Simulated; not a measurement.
**EuCoGe3: parallel and opposed starts**

Does EuCoGe3 prefer parallel or opposed moments?

Program: an electronic-structure code. Level of theory: PBE with U = 6 eV on Eu f; plane-wave spin-polarised DFT, collinear, PAW, self-consistent single point; PAW set soft_1. Results are calculated unless marked as measured.

## 1. Starting point

The structure is tetragonal, space group I4mm (No. 107). The conventional cell has a = 4.289 Å, b = 4.289 Å, c = 9.859 Å, α = 90.00°, β = 90.00°, γ = 90.00°. Nearest to Eu lie 12 Ge at 3.11 to 3.29 Å and 5 Co at 3.35 to 3.42 Å. Co has 5 Ge at 2.27 to 2.33 Å and 5 Eu at 3.35 to 3.42 Å nearest. Nearest to Ge lie 1 Co at 2.27 Å and 4 Ge at 2.76 Å and 4 Eu at 3.11 Å. Nearest to Ge lie 2 Co at 2.33 Å and 6 Ge at 2.76 to 3.03 Å and 4 Eu at 3.24 to 3.29 Å. Farther neighbours are not listed.

## 2. Order 1, typed as ferro ++

A self-consistent run from these starting moments shows which magnetic state they lead to.

All moments start parallel, the simplest order.

File input.yaml:

```yaml
crystal:
  lattice:
    - [-2.1443181821, 2.1443181821, 4.9292683347]
    - [2.1443181821, -2.1443181821, 4.9292683347]
    - [2.1443181821, 2.1443181821, -4.9292683347]
  atoms:
    - { symbol: Eu, position: [0.99712673, 0.99712673, 0.0], spin: 7.0 }
    - { symbol: Co, position: [0.65732027, 0.65732027, 0.0], spin: 2.0 }
    - { symbol: Ge, position: [0.42741127, 0.42741127, 0.0] }
    - { symbol: Ge, position: [0.75062285, 0.25062285, 0.5] }
    - { symbol: Ge, position: [0.25062285, 0.75062285, 0.5] }
magnetization:
  spin_polarized: true
kpoints:
  mp_grid: { grid: [10, 10, 10] }
hamiltonian:
  xc: pbe
  hubbard: { sites: [{ species: Eu, l: f, u_eff: 6.0 }] }
  pseudopotentials: { kind: paw, paw: { folder: soft_1 } }
scf:
  occupations: { method: fermi_dirac, width: 0.05 }
  lower_state_search: "off"
checkpoint:
  write: ground.run
  compress: false
  write_wavefunctions: false
  write_every: 100000
```

The run is started by

```
dft run input.yaml --threads 4 --pin off --max-ram 8192MiB --backend cpu --events-out ev --progress --plain --runs-dir out
```

Numbers of over 12 decimals in the logs are rounded to 6 here.

The log of the run:

```text
Eu: projections on atomic orbitals take those of the free atom [Kr 4d10] 4f7 5s2 5p6 5d0 6s2, of charge +0.00 (hamiltonian.pseudopotentials.projection_atoms); the dataset's partial waves leave at most 1.1e-3 of an orbital's norm unspanned inside its sphere
Co: projections on atomic orbitals take those of the free atom [Ne] 3s2 3p6 3d7 4s2, of charge +0.00 (hamiltonian.pseudopotentials.projection_atoms); the dataset's partial waves leave at most 1.3e-6 of an orbital's norm unspanned inside its sphere
Ge: projections on atomic orbitals take those of the free atom [Ar] 3d10 4s2 4p2, of charge +0.00 (hamiltonian.pseudopotentials.projection_atoms); the dataset's partial waves leave at most 1.4e-6 of an orbital's norm unspanned inside its sphere
Engine: dft, aarch64-unknown-linux-gnu
Pseudopotentials: kind: paw
Pseudopotential: Eu, paw, valence charge 17, recommended cutoff 420 eV (normal), soft_1/Eu.paw
Pseudopotential: Co, paw, valence charge 17, recommended cutoff 420 eV (normal), soft_1/Co.paw
Pseudopotential: Ge, paw, valence charge 14, recommended cutoff 420 eV (normal), soft_1/Ge.paw
Functional definition: PBE
  parameter kappa = 0.804
  parameter beta = 0.066725
  exchange = pbe_x(kappa = kappa, mu = beta*pi^2/3)
  correlation = pbe_c(beta = beta)
Crystal: 5 atoms, lattice volume = 90.661 Å³
Basis set: ecut = 420 eV, 1753 PW (Γ)
Bands: 51, of which v1, the nominal top of the filled ones, is band 38 counted from 1 (37 counted from 0)
Symmetry: 8 space group operations
Space group: I4mm (ITA 107), of the structure as read, at distance tolerance 4.5e-5 Å
Magnetic group: BNS 107.227 (UNI 887), of the structure as read, at distance tolerance 4.5e-5 Å
k-points: 102 of 1000 (time reversal used)
Non-local potential: Eu, projectors of the file, l = 0: 3, l = 1: 2, l = 2: 2, l = 3: 3
Non-local potential: Co, projectors of the file, l = 0: 3, l = 1: 2, l = 2: 3, l = 3: 1
Non-local potential: Ge, projectors of the file, l = 0: 2, l = 1: 2, l = 2: 3, l = 3: 1
PAW form: soft (Blöchl's): semilocal exchange-correlation on the pseudo side does not see the compensation charge
PAW one-centre angular grid: Eu, 590 points (default); XC on 64 Gauss nodes
PAW one-centre angular grid: Co, 590 points (default); XC on 64 Gauss nodes
PAW one-centre angular grid: Ge, 590 points (default); XC on 64 Gauss nodes
Initial density: superposition of atomic densities (chi_scale 0.1, normalization cell)
Starting moments: Σ|m| = 9 μB on 2 of 5 sites
Initial wavefunctions: pseudopotential atomic-orbital guess
Functional: x = pbe(κ = 0.804, μ = 0.219515), c = pbe(β = 0.066725)
SCF iter   1: F=—  HF=-26779.337111 eV  |F-HF|=—  |Δ(HF+E_count)|=         —  Δρ=2.01e-1 (↑1.88e-1 ↓2.01e-1)  dr2=2.28e1  dr2_m=2.67e1  M=7.554 μB ∫|m|=7.745 μB  β_m=0.30  ethr=3.10e-3  ⟨swp⟩=6.7  Hψ=35873  notcnv=0  defer=5
preconditioner: auto → Kerker (q_TF=auto, 2.649 Å⁻¹)  [metal: Δε(μ)=0.017 eV  Ē_g=18.346 eV  σ=0.050 eV  W_gap=0.08  n_scr=32 (ndim 8)  ℏωp=31.7 eV  f_vac=0.000  D(μ)=1.85/eV (n_scr^D=10)]
spin=Collinear: Kerker preconditioning applied to the charge; magnetization (m = ρ↑ − ρ↓) channel mixes plain (no charge-response kernel on spin).
SCF iter   2: F=—  HF=-26779.713312 eV  |F-HF|=—  |Δ(HF+E_count)|=   3.76e-1  Δρ=1.54e-1 (↑1.54e-1 ↓1.05e-1)  dr2=7.62e0  dr2_m=1.17e1  M=7.742 μB ∫|m|=8.111 μB  β_m=0.30  ethr=3.10e-3  ⟨swp⟩=3.5  Hψ=23347  notcnv=0  defer=979
SCF iter   3: F=—  HF=-26779.857651 eV  |F-HF|=—  |Δ(HF+E_count)|=   1.44e-1  Δρ=9.69e-2 (↑9.14e-2 ↓9.69e-2)  dr2=4.94e0  dr2_m=6.61e0  M=7.394 μB ∫|m|=7.661 μB  β_m=0.30  ethr=3.10e-3  ⟨swp⟩=3.0  Hψ=22372  notcnv=0  defer=972
SCF iter   4: F=—  HF=-26779.678167 eV  |F-HF|=—  |Δ(HF+E_count)|=   1.79e-1  Δρ=5.93e-2 (↑5.93e-2 ↓5.62e-2)  dr2=7.50e-1  dr2_m=2.49e0  M=7.378 μB ∫|m|=7.699 μB  β_m=0.30  ethr=3.10e-3  ⟨swp⟩=3.3  Hψ=18543  notcnv=0  defer=929
SCF iter   5: F=—  HF=-26779.906476 eV  |F-HF|=—  |Δ(HF+E_count)|=   2.28e-1  Δρ=5.25e-2 (↑5.13e-2 ↓5.25e-2)  dr2=9.20e-1  dr2_m=2.05e0  M=7.314 μB ∫|m|=7.587 μB  β_m=0.30  ethr=9.87e-4  ⟨swp⟩=3.3  Hψ=18480  notcnv=0  defer=943
SCF iter   6: F=—  HF=-26779.888562 eV  |F-HF|=—  |Δ(HF+E_count)|=   1.79e-2  Δρ=3.61e-2 (↑3.61e-2 ↓2.92e-2)  dr2=3.39e-1  dr2_m=8.11e-1  M=7.276 μB ∫|m|=7.566 μB  β_m=0.30  ethr=9.87e-4  ⟨swp⟩=2.9  Hψ=17877  notcnv=0  defer=962
SCF iter   7: F=—  HF=-26779.936172 eV  |F-HF|=—  |Δ(HF+E_count)|=   4.76e-2  Δρ=2.79e-2 (↑2.23e-2 ↓2.79e-2)  dr2=6.08e-2  dr2_m=5.15e-1  M=7.197 μB ∫|m|=7.459 μB  β_m=0.30  ethr=4.46e-4  ⟨swp⟩=2.4  Hψ=12353  notcnv=0  defer=925
SCF iter   8: F=—  HF=-26779.960215 eV  |F-HF|=—  |Δ(HF+E_count)|=   2.40e-2  Δρ=2.08e-2 (↑1.68e-2 ↓2.08e-2)  dr2=2.17e-2  dr2_m=2.91e-1  M=7.158 μB ∫|m|=7.406 μB  β_m=0.30  ethr=8.00e-5  ⟨swp⟩=2.4  Hψ=14900  notcnv=0  defer=917
SCF iter   9: F=—  HF=-26779.980970 eV  |F-HF|=—  |Δ(HF+E_count)|=   2.08e-2  Δρ=1.65e-2 (↑1.38e-2 ↓1.65e-2)  dr2=1.33e-2  dr2_m=1.88e-1  M=7.133 μB ∫|m|=7.367 μB  β_m=0.30  ethr=2.85e-5  ⟨swp⟩=1.6  Hψ=11095  notcnv=0  defer=917
Mixer restart at iter 9: flushing history
spin-set hold released at iteration 9 (site moments contracting): the magnetisation degrees of freedom join the quasi-Newton model from the next iteration; the mixer history was flushed
[...]
SCF iter  13: F=—  HF=-26780.023125 eV  |F-HF|=—  |Δ(HF+E_count)|=   9.39e-3  Δρ=3.32e-3 (↑3.32e-3 ↓1.74e-3)  dr2=1.15e-2  dr2_m=2.73e-3  M=6.926 μB ∫|m|=7.192 μB  β_m=0.58  ethr=1.89e-6  ⟨swp⟩=2.9  Hψ=21298  notcnv=0  defer=918
SCF iter  14: F=—  HF=-26780.021706 eV  |F-HF|=—  |Δ(HF+E_count)|=   1.42e-3  Δρ=1.85e-3 (↑1.85e-3 ↓6.30e-4)  dr2=1.71e-3  dr2_m=1.13e-3  M=6.948 μB ∫|m|=7.195 μB  β_m=0.46  ethr=1.89e-6  ⟨swp⟩=3.0  Hψ=19103  notcnv=0  defer=918
SCF iter  15: F=—  HF=-26780.020842 eV  |F-HF|=—  |Δ(HF+E_count)|=   8.65e-4  Δρ=3.38e-4 (↑3.38e-4 ↓1.31e-4)  dr2=7.03e-5  dr2_m=4.12e-5  M=6.940 μB ∫|m|=7.198 μB  β_m=0.65  ethr=1.89e-6  ⟨swp⟩=2.1  Hψ=17368  notcnv=0  defer=918
SCF iter  16: F=—  HF=-26780.020824 eV  |F-HF|=—  |Δ(HF+E_count)|=   1.82e-5  Δρ=2.22e-4 (↑1.86e-4 ↓2.22e-4)  dr2=1.18e-4  dr2_m=5.55e-7  M=6.939 μB ∫|m|=7.199 μB  β_m=0.82  ethr=9.25e-8  ⟨swp⟩=2.0  Hψ=17238  notcnv=0  defer=918
SCF iter  17: F=—  HF=-26780.020822 eV  |F-HF|=—  |Δ(HF+E_count)|=   1.87e-6  Δρ=1.28e-4 (↑9.68e-5 ↓1.28e-4)  dr2=3.78e-5  dr2_m=2.61e-7  M=6.939 μB ∫|m|=7.200 μB  β_m=0.69  ethr=9.25e-8  ⟨swp⟩=1.0  Hψ=9505  notcnv=0  defer=918
SCF iter  18: F=—  HF=-26780.020819 eV  |F-HF|=—  |Δ(HF+E_count)|=   2.69e-6  Δρ=2.50e-5 (↑2.50e-5 ↓4.34e-6)  dr2=7.34e-7  dr2_m=1.06e-7  M=6.939 μB ∫|m|=7.200 μB  β_m=0.84  ethr=4.98e-8  ⟨swp⟩=1.5  Hψ=9947  notcnv=0  defer=918
SCF iter  19: F=—  HF=-26780.020819 eV  |F-HF|=—  |Δ(HF+E_count)|=   4.85e-8  Δρ=1.29e-5 (↑1.29e-5 ↓9.15e-6)  dr2=4.24e-7  dr2_m=4.13e-9  M=6.939 μB ∫|m|=7.201 μB  β_m=0.92  ethr=9.66e-10  ⟨swp⟩=2.1  Hψ=13060  notcnv=0  defer=918
iter 20 met the thresholds in force, and the SCF goes on: an eigenvalue changes by 0.78 meV, over its tolerance of 0.50 meV (output.eigenvalues, Limitations)
SCF iter  20: F=-26780.020819 eV  HF=-26780.020819 eV  |F-HF|=1.85e-8  |Δ(HF+E_count)|=   1.39e-8  Δρ=2.95e-6 (↑2.40e-6 ↓2.95e-6)  dr2=2.04e-8  dr2_m=4.43e-10  M=6.939 μB ∫|m|=7.201 μB  β_m=0.96  ethr=1.32e-10  ⟨swp⟩=10.4  Hψ=42412  notcnv=0
SCF iter  21: F=-26780.020819 eV  HF=-26780.020819 eV  |F-HF|=1.26e-9  |Δ(HF+E_count)|=   1.64e-9  Δρ=9.29e-7 (↑9.29e-7 ↓5.31e-7)  dr2=1.20e-9  dr2_m=1.48e-10  M=6.939 μB ∫|m|=7.201 μB  ethr=2.69e-11  ⟨swp⟩=1.6  Hψ=23139  notcnv=0
SCF 1 converged in 21 iterations: F = -26780.020819 eV  dr2 = 1.20e-9
  greatest PAW one-centre occupation: 1.000 electrons in one spin orbital (limit 2), on the Co atom at site 1 (counted from 0), in its partial waves of l = 1
SCF converged after 21 iterations
an eigenvalue changed by more than its tolerance at an iteration that met the thresholds in force, so the SCF went on 1 time: the last check found none over its tolerance
Magnetization: 6.9387 μB (41.4694 up, 34.5306 down)
Absolute magnetization: 7.1972 μB (∫|ρ↑−ρ↓|, with the PAW one-centre terms)
Spin contamination: 0.0963 ħ² per cell (⟨S²⟩ above its minimum at these occupations)
Per-site moments (μB) at R_I (Å): [(6.853054, 1.282641), (-0.073427, 0.934959), (-0.00595386, 0.934959), (-0.00989251, 0.962477), (-0.00989251, 0.962477)]
Free energy (F): -26780.020819 eV
Harris-Foulkes:  -26780.020819 eV  (|F-HF|=1.26e-9)
Internal energy: -26780.004987 eV  (E = F + TS)
E sigma→0 (E₀):  -26780.012903 eV
Entropy (-TS):   -0.015832 eV (-3.166 meV/atom)
Fermi energy:    13.165582 eV
--- Per-component energies (eV) ---
  E_band       = -545.126638
  E_kinetic    = 872.907167
  E_local      = -11073.800954  (includes V_loc(G=0)·N_el)
  E_nonlocal   = 1762.993864
  E_hartree    = 5091.425377
  E_xc         = -458.364743
  E_vxc        = -491.223037  (∫ρ·V_xc dr)
  E_hubbard    = 0.269608  (on-site DFT+U / exact-exchange correction)
  E_vhub       = -20.285012  (the Hubbard potential's part of the band-sum identity)
  E_paw        = -14078.166246  (= ΣΔE_a)
  E_vpaw       = -1778.568923  (= ΣTr[D̂ρ^β])
  E_aug_tail   = 0.000047  (compensation charges beyond the density's cutoff)
  E_ewald      = -8897.269106
  E_smearing   = -0.015832  (= −TS)
  E_closure    = -0.000000  (closes the sum)
  Σ components = -26780.020819   (vs F -26780.020819, Δ=0.00e0)
Occupation matrices written to <dir>
```

Run time: 55 s. Hardware: 4 threads of Arm Neoverse V2, shared host; peak memory 1.1 GiB.

In the SCF lines HF is the Harris–Foulkes energy and dr2 the Hartree energy of the density residual, in eV; the loop may stop once dr2 is under the threshold and the program's other checks hold. Hψ counts applications of the Hamiltonian.

Site moment by atom:

```
atom  site moment (μB)
 Eu1              6.85
 Co2             -0.07
 Ge3             -0.01
 Ge4             -0.01
 Ge5             -0.01
```

The run ends ferromagnetic, with moments up to 6.85 μB; some typed moments fell under 0.15 μB.

## 3. Order 2, typed as antiferro q=(0,0,1/2) +−−+

Wavevectors q are in fractions of the reciprocal vectors of the first cell as typed.

Opposed moments come next; the k mesh has the same density, so that energies compare.

This order needs a doubled cell of 10 atoms.

input.yaml, the sections that differ from step 2:

```yaml
crystal:
  lattice:
    - [-2.1443181821, 2.1443181821, 4.9292683347]
    - [2.1443181821, -2.1443181821, 4.9292683347]
    - [4.2886363642, 4.2886363642, -9.8585366694]
  atoms:
    - { symbol: Eu, position: [0.99712673, 0.99712673, 0.0], spin: 7.0 }
    - { symbol: Eu, position: [0.99712673, 0.99712673, 0.5], spin: -7.0 }
    - { symbol: Co, position: [0.65732027, 0.65732027, 0.0], spin: -2.0 }
    - { symbol: Co, position: [0.65732027, 0.65732027, 0.5], spin: 2.0 }
    - { symbol: Ge, position: [0.42741127, 0.42741127, 0.0] }
    - { symbol: Ge, position: [0.42741127, 0.42741127, 0.5] }
    - { symbol: Ge, position: [0.75062285, 0.25062285, 0.25] }
    - { symbol: Ge, position: [0.75062285, 0.25062285, 0.75] }
    - { symbol: Ge, position: [0.25062285, 0.75062285, 0.25] }
    - { symbol: Ge, position: [0.25062285, 0.75062285, 0.75] }
kpoints:
  mp_grid: { grid: [10, 10, 5] }
# magnetization, hamiltonian, scf, checkpoint: as in step 2
```

The log of the run:

```text
[...]
Crystal: 10 atoms, lattice volume = 181.322 Å³
Basis set: ecut = 420 eV, 3527 PW (Γ)
Bands: 102, of which v1, the nominal top of the filled ones, is band 76 counted from 1 (75 counted from 0)
Symmetry: 4 space group operations
[...]
k-points: 93 of 500 (time reversal used)
[...]
Starting moments: Σ|m| = 18 μB on 4 of 10 sites
Starting magnetic order: antiferromagnet; a translation exchanges its spin sublattices: spin-degenerate at every k-point
[...]
SCF iter   1: F=—  HF=-53558.933222 eV  |F-HF|=—  |Δ(HF+E_count)|=         —  Δρ=1.93e-1 (↑1.93e-1 ↓1.93e-1)  dr2=4.42e1  dr2_m=5.26e1  M=0.000 μB ∫|m|=15.756 μB  β_m=0.30  ethr=3.10e-3  ⟨swp⟩=5.9  Hψ=33262  notcnv=0  defer=48
[...]
SCF iter  20: F=-53560.044254 eV  HF=-53560.044254 eV  |F-HF|=1.14e-8  |Δ(HF+E_count)|=   1.38e-8  Δρ=1.69e-6 (↑1.69e-6 ↓1.69e-6)  dr2=1.60e-8  dr2_m=4.58e-10  M=0.000 μB ∫|m|=14.333 μB  ethr=6.58e-11  ⟨swp⟩=11.1  Hψ=47265  notcnv=0
SCF 1 converged in 20 iterations: F = -53560.044254 eV  dr2 = 1.60e-8
[...]
SCF converged after 20 iterations
Magnetization: 0.0000 μB (76.0000 up, 76.0000 down)
Absolute magnetization: 14.3409 μB (∫|ρ↑−ρ↓|, with the PAW one-centre terms)
[...]
Per-site moments (μB) at R_I (Å): [(6.858641, 1.282641), (-6.858641, 1.282641), (-0.034894, 0.934959), (0.034894, 0.934959), (0.000963131, 0.934959), (-0.000963131, 0.934959), (2.595270527847723e-17, 0.962477), (-2.1720153750517392e-16, 0.962477), (-1.0705083380653932e-16, 0.962477), (-3.70187515014494e-17, 0.962477)]
Free energy (F): -53560.044254 eV
[...]
Internal energy: -53560.012971 eV  (E = F + TS)
E sigma→0 (E₀):  -53560.028613 eV
Entropy (-TS):   -0.031283 eV (-3.128 meV/atom)
Fermi energy:    13.166603 eV
[...]
Occupation matrices written to <dir>
```

Elapsed: 84 s, on 4 threads; peak memory 2.7 GiB; 5.6 min of CPU time.

Site moment by atom:

```
atom  site moment (μB)
 Eu1              6.86
 Eu2             -6.86
 Co3             -0.03
 Co4              0.03
 Ge5              0.00
 Ge6              0.00
 Ge7              0.00
 Ge8              0.00
 Ge9              0.00
Ge10              0.00
```

The run ends antiferromagnetic, with moments up to 6.86 μB; some typed moments fell under 0.15 μB, 0.262 meV an atom below the first run in free energy.

## 4. Start 3: antiferro q=(1/2,1/2,1/2) +−−+

The density is converged from the given moments; the state reached depends on that start.

This order needs a doubled cell of 10 atoms.

This run holds the same structure in another cell (a 5.787 → 11.575 Å, b 5.787 → 9.859 Å, c 11.575 → 4.289 Å, α 136.5 → 90.0°, β 136.5 → 68.3°, γ 63.2 → 31.6°).

input.yaml, the sections that differ from step 3:

```yaml
crystal:
  lattice:
    - [-4.2886363642, 4.2886363642, 9.8585366694]
    - [0.0, 0.0, 9.8585366694]
    - [0.0, 4.2886363642, 0.0]
  atoms:
    - { symbol: Eu, position: [0.0, 0.99712673, 0.0], spin: 7.0 }
    - { symbol: Eu, position: [0.5, 0.99712673, 0.0], spin: -7.0 }
    - { symbol: Co, position: [0.0, 0.65732027, 0.0], spin: -2.0 }
    - { symbol: Co, position: [0.5, 0.65732027, 0.0], spin: 2.0 }
    - { symbol: Ge, position: [0.0, 0.42741127, 0.0] }
    - { symbol: Ge, position: [0.5, 0.42741127, 0.0] }
    - { symbol: Ge, position: [0.0, 0.25062285, 0.5] }
    - { symbol: Ge, position: [0.5, 0.25062285, 0.5] }
    - { symbol: Ge, position: [0.5, 0.75062285, 0.5] }
    - { symbol: Ge, position: [0.0, 0.75062285, 0.5] }
kpoints:
  mp_grid: { grid: [5, 10, 10] }
# magnetization, hamiltonian, scf, checkpoint: as in step 3
```

The log of the run:

```text
[...]
Free energy (F): -53560.045272 eV
[...]
Internal energy: -53560.013838 eV  (E = F + TS)
E sigma→0 (E₀):  -53560.029555 eV
Entropy (-TS):   -0.031434 eV (-3.143 meV/atom)
Fermi energy:    13.163884 eV
[...]
Occupation matrices written to <dir>
[key lines of the parts left out:]
SCF converged after 20 iterations
Magnetization: 0.0000 μB (76.0000 up, 76.0000 down)
```

It took 67 s on 4 threads; peak memory 2 GiB; 4.4 min of CPU time.

Site moment by atom:

```
atom  site moment (μB)
 Eu1              6.86
 Eu2             -6.86
 Co3             -0.03
 Co4              0.03
 Ge5              0.01
 Ge6             -0.01
 Ge7              0.01
 Ge8             -0.01
 Ge9              0.01
Ge10             -0.01
```

The run ends antiferromagnetic, with moments up to 6.86 μB; some typed moments fell under 0.15 μB, 0.363 meV an atom below the first run in free energy.

## 5. Order 4, typed as antiferro q=(1/2,1/2,1/2) +−+−

This order needs a doubled cell of 10 atoms.

input.yaml, as its differences from that of step 4:

```diff
@@ -8,4 +8,4 @@
     - { symbol: Eu, position: [0.5, 0.99712673, 0.0], spin: -7.0 }
-    - { symbol: Co, position: [0.0, 0.65732027, 0.0], spin: -2.0 }
-    - { symbol: Co, position: [0.5, 0.65732027, 0.0], spin: 2.0 }
+    - { symbol: Co, position: [0.0, 0.65732027, 0.0], spin: 2.0 }
+    - { symbol: Co, position: [0.5, 0.65732027, 0.0], spin: -2.0 }
     - { symbol: Ge, position: [0.0, 0.42741127, 0.0] }
```

The log of the run:

```text
[...]
Crystal: 10 atoms, lattice volume = 181.322 Å³
Basis set: ecut = 420 eV, 3497 PW (Γ), FFT grids on a1−a2−a3, a2, a3
Bands: 102, of which v1, the nominal top of the filled ones, is band 76 counted from 1 (75 counted from 0)
Symmetry: 8 space group operations
[...]
k-points: 63 of 500 (time reversal used)
[...]
Free energy (F): -53560.045272 eV
[...]
Internal energy: -53560.013838 eV  (E = F + TS)
E sigma→0 (E₀):  -53560.029555 eV
Entropy (-TS):   -0.031434 eV (-3.143 meV/atom)
Fermi energy:    13.163883 eV
[...]
Occupation matrices written to <dir>
[key lines of the parts left out:]
SCF converged after 20 iterations
Magnetization: 0.0000 μB (76.0000 up, 76.0000 down)
```

Wall time 66 s (4 threads); peak memory 2 GiB.

The run ends antiferromagnetic, with moments up to 6.86 μB; some typed moments fell under 0.15 μB, 0.363 meV an atom below the first run in free energy.

[end of part 1 of 2]

[Logs and program files are shortened in this print: banners, set-up blocks, solver, clock and traceback lines can be left out without a mark of their own.]

[Logs are printed without paths, hosts, clocks, repeated set-up lines and the standing remarks that a program may print on its own settings, such as how far it seeks lower states.]

[Hosts, paths, dates, database ids (printed as entryN), source tags and the programs' standing remarks are cut or masked in the printed files.]

[Where a cell is said to come from a database of computed structures, the database is the Materials Project.]
